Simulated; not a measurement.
# Pt (Fm-3m) as a conductor: channels at the Fermi level, part 2 of 2

Aim: how many channels does Pt (Fm-3m) offer at the Fermi level, and how does that depend on direction?

unnamed code; plane-wave DFT, r2SCAN, PAW files; ballistic transport by layer matching (Landauer), zero bias.

So far, lead conductance per cell (G₀): step 3 (current along the normal of (100)) 2.07.

## Step 6: Current along the normal of (210)

The cell is set up so that its first two vectors span the (210) plane. A perfect crystal passes every channel, so the count of right-moving states at the Fermi level is the result.

System of this step: Pt. It takes space group Fm-3m (No. 225, cubic). Conventional cell: a = 3.922 Å, b = 3.922 Å, c = 3.922 Å, α = 90.00°, β = 90.00°, γ = 90.00°. Pt has 12 Pt at 2.77 Å nearest. built on the (2 1 0) plane.

Contents of input.yaml:

```yaml
crystal:
  lattice:
    - [4.8032044366, 0.0, 0.0]
    - [1.6010681455, 3.58009721, 0.0]
    - [1.6010681455, -0.716019442, 3.5077645577]
  atoms:
    - { symbol: Pt, position: [0.0, 0.0, 0.0] }
    - { symbol: Pt, position: [0.5, 0.75, 0.25] }
    - { symbol: Pt, position: [0.0, 0.5, 0.5] }
    - { symbol: Pt, position: [0.5, 0.25, 0.75] }
hamiltonian:
  xc: r2scan
scf:
  occupations: { method: methfessel_paxton, width: 0.1 }
kpoints:
  mp_grid: { grid: [10, 11, 11] }
output:
  transmission:
    leads: [[0, 0]]
    kmesh: [22, 24]
    e_range: [-0.27, 0.27]
    de: 0.036
```

Run with:

```
dft run input.yaml --threads 2 --pin off --max-ram 4096MiB --backend cpu --events-out ev --progress --plain --runs-dir out
```

Wall time 72 min (2 threads of Arm Neoverse N1, shared host); peak memory 0.97 GiB.

The run was cut off at the time limit after its SCF cycle had converged; no result of it is taken.

The program's message: “Error: SIGTERM received: cancelled by the caller after 712 completed steps of the transmission, in an analysis behind the self-consistent cycle: that cycle's result was reported, and what else the dec …”

## Step 7: Figures of merit

This step: plane-wave DFT, r2SCAN, PAW files; ballistic transport by layer matching (Landauer), zero bias; Drude sums at 300 K from the states by energy.

Numbers from this step:

```
neutral level                                   : -0.01583 eV from the run's Fermi level
DOS at the Fermi level                          : 1.912 states/eV a cell
DOS at the Fermi level per atom                 : 1.912 states/eV an atom
plasma energies                                 : 9.006, 9.006, 9.006 eV
r.m.s. Fermi speed                              : 494783 m/s
resistivity × relaxation time, principal values : 6.03e-22, 6.03e-22, 6.03e-22 Ω m s
resistivity × relaxation time                   : 6.03e-22 Ω m s
```

Conductivity over relaxation time, 300 K, Cartesian axes of the cell (S/(m s)):

```
1657420000000000131072                      0                      0
                     0 1657420000000000131072                      0
                     0                      0 1657420000000000131072
```

Table of density of states, thermal kernel of 300 K by energy, zero at the neutral level; read off at these points:

energy (eV), density of states, thermal kernel of 300 K (states/eV a cell) and a bar from the least value:
```
    -1.50       1.13 ###############
    -1.40       1.09 ###############
    -1.35       1.08 ###############
    -1.25       1.06 ##############
    -1.20       1.05 ##############
    -1.10       1.05 ##############
    -1.00       1.05 ##############
    -0.95       1.05 ##############
    -0.85       1.06 ##############
    -0.75       1.09 ###############
    -0.70       1.10 ###############
    -0.60       1.15 ################
    -0.55       1.18 ################
    -0.45       1.26 ##################
    -0.35       1.38 ####################
    -0.30       1.48 ######################
    -0.20       1.81 ############################
    -0.10       1.95 ##############################
    -0.05       1.95 ##############################
     0.00       1.91 #############################
     0.05       1.76 ###########################
     0.10       1.54 #######################
     0.20       1.19 #################
     0.30       0.94 ############
     0.35       0.86 ###########
     0.45       0.75 #########
     0.55       0.43 ###
     0.60       0.29 #
     0.70       0.26 
     0.75       0.26 
     0.85       0.26 
     0.95       0.26 
     1.00       0.26 
     1.10       0.26 
     1.20       0.26 
     1.25       0.26 
     1.35       0.26 
     1.40       0.26 
     1.50       0.26
```

The squared plasma energy, xx = yy = zz by chemical potential, zero at the neutral level:

| chemical potential (eV) | squared plasma energy, xx = yy = zz (eV²) |
| --- | --- |
| -1.50 | 97.5 |
| -1.35 | 97.1 |
| -1.20 | 97.1 |
| -1.05 | 97.3 |
| -0.95 | 97.7 |
| -0.80 | 98.3 |
| -0.65 | 98.9 |
| -0.50 | 99.2 |
| -0.35 | 98.7 |
| -0.20 | 94.2 |
| -0.05 | 85.0 |
| 0.00 | 81.1 |
| 0.05 | 77.1 |
| 0.20 | 69.4 |
| 0.35 | 67.0 |
| 0.50 | 64.7 |
| 0.65 | 66.4 |
| 0.80 | 70.1 |
| 0.95 | 73.5 |
| 1.05 | 75.7 |
| 1.20 | 78.8 |
| 1.35 | 81.8 |
| 1.50 | 84.5 |

The last column is rho x lambda for a spherical Fermi surface alone. Sharvin, by row:

| run | G per area (S/m²) | 0.75 / (G per area) (Ω m²) |
| --- | --- | --- |
| hkl100 | 2.09e15 | 3.60e-16 |
| hkl110 | 2.07e15 | 3.62e-16 |
| hkl111 | 2.07e15 | 3.63e-16 |

## Step 8: Outcome

```
Sharvin conductance along the normal of (100) : 2.1e15 S/m²
Sharvin conductance along the normal of (110) : 2.1e15 S/m²
Sharvin conductance along the normal of (111) : 2.1e15 S/m²
DOS at the Fermi level per atom               : 1.91 states/eV an atom
r.m.s. Fermi speed                            : 4.9e5 m/s
resistivity × relaxation time                 : 6.0e-22 Ω m s
```

Pt (Fm-3m) conducts ballistically at 2.1 to 2.1×10¹⁵ S/m², above copper's free-electron value, G0 k_F²/4π = 1.14×10¹⁵ S/m² for k_F = 1.36 Å⁻¹. The mean over these directions is 2.1×10¹⁵ S/m²; for a spherical Fermi surface 3/(4 G/A) would give ρλ = 3.6×10⁻¹⁶ Ω m², and narrow wires want a small ρλ. The best direction conducts 0.97 % more than the worst; with an error estimate of up to 3.4 % on each value, that isn't resolved. This Fermi surface has several sheets, so the spherical formula is a guide alone. Not obtained: the (210) direction, whose run ended before the conductance. With the measured resistivity, 10.8 µΩ cm at 300 K (CRC Handbook of Chemistry and Physics, 84th ed., 2003, Electrical Resistivity of Pure Metals), ρτ gives a relaxation time of 5.6 fs and a mean free path near 2.8 nm. A ballistic conductance counts channels; it says nothing of how often electrons scatter. Spin-orbit coupling is left out, which matters for Pt.

[Logs are printed without paths, hosts, clocks, repeated set-up lines and the standing remarks that a program may print on its own settings, such as how far it seeks lower states.]

[Hosts, paths, dates, database ids (printed as entryN), source tags and the programs' standing remarks are cut or masked in the printed files.]
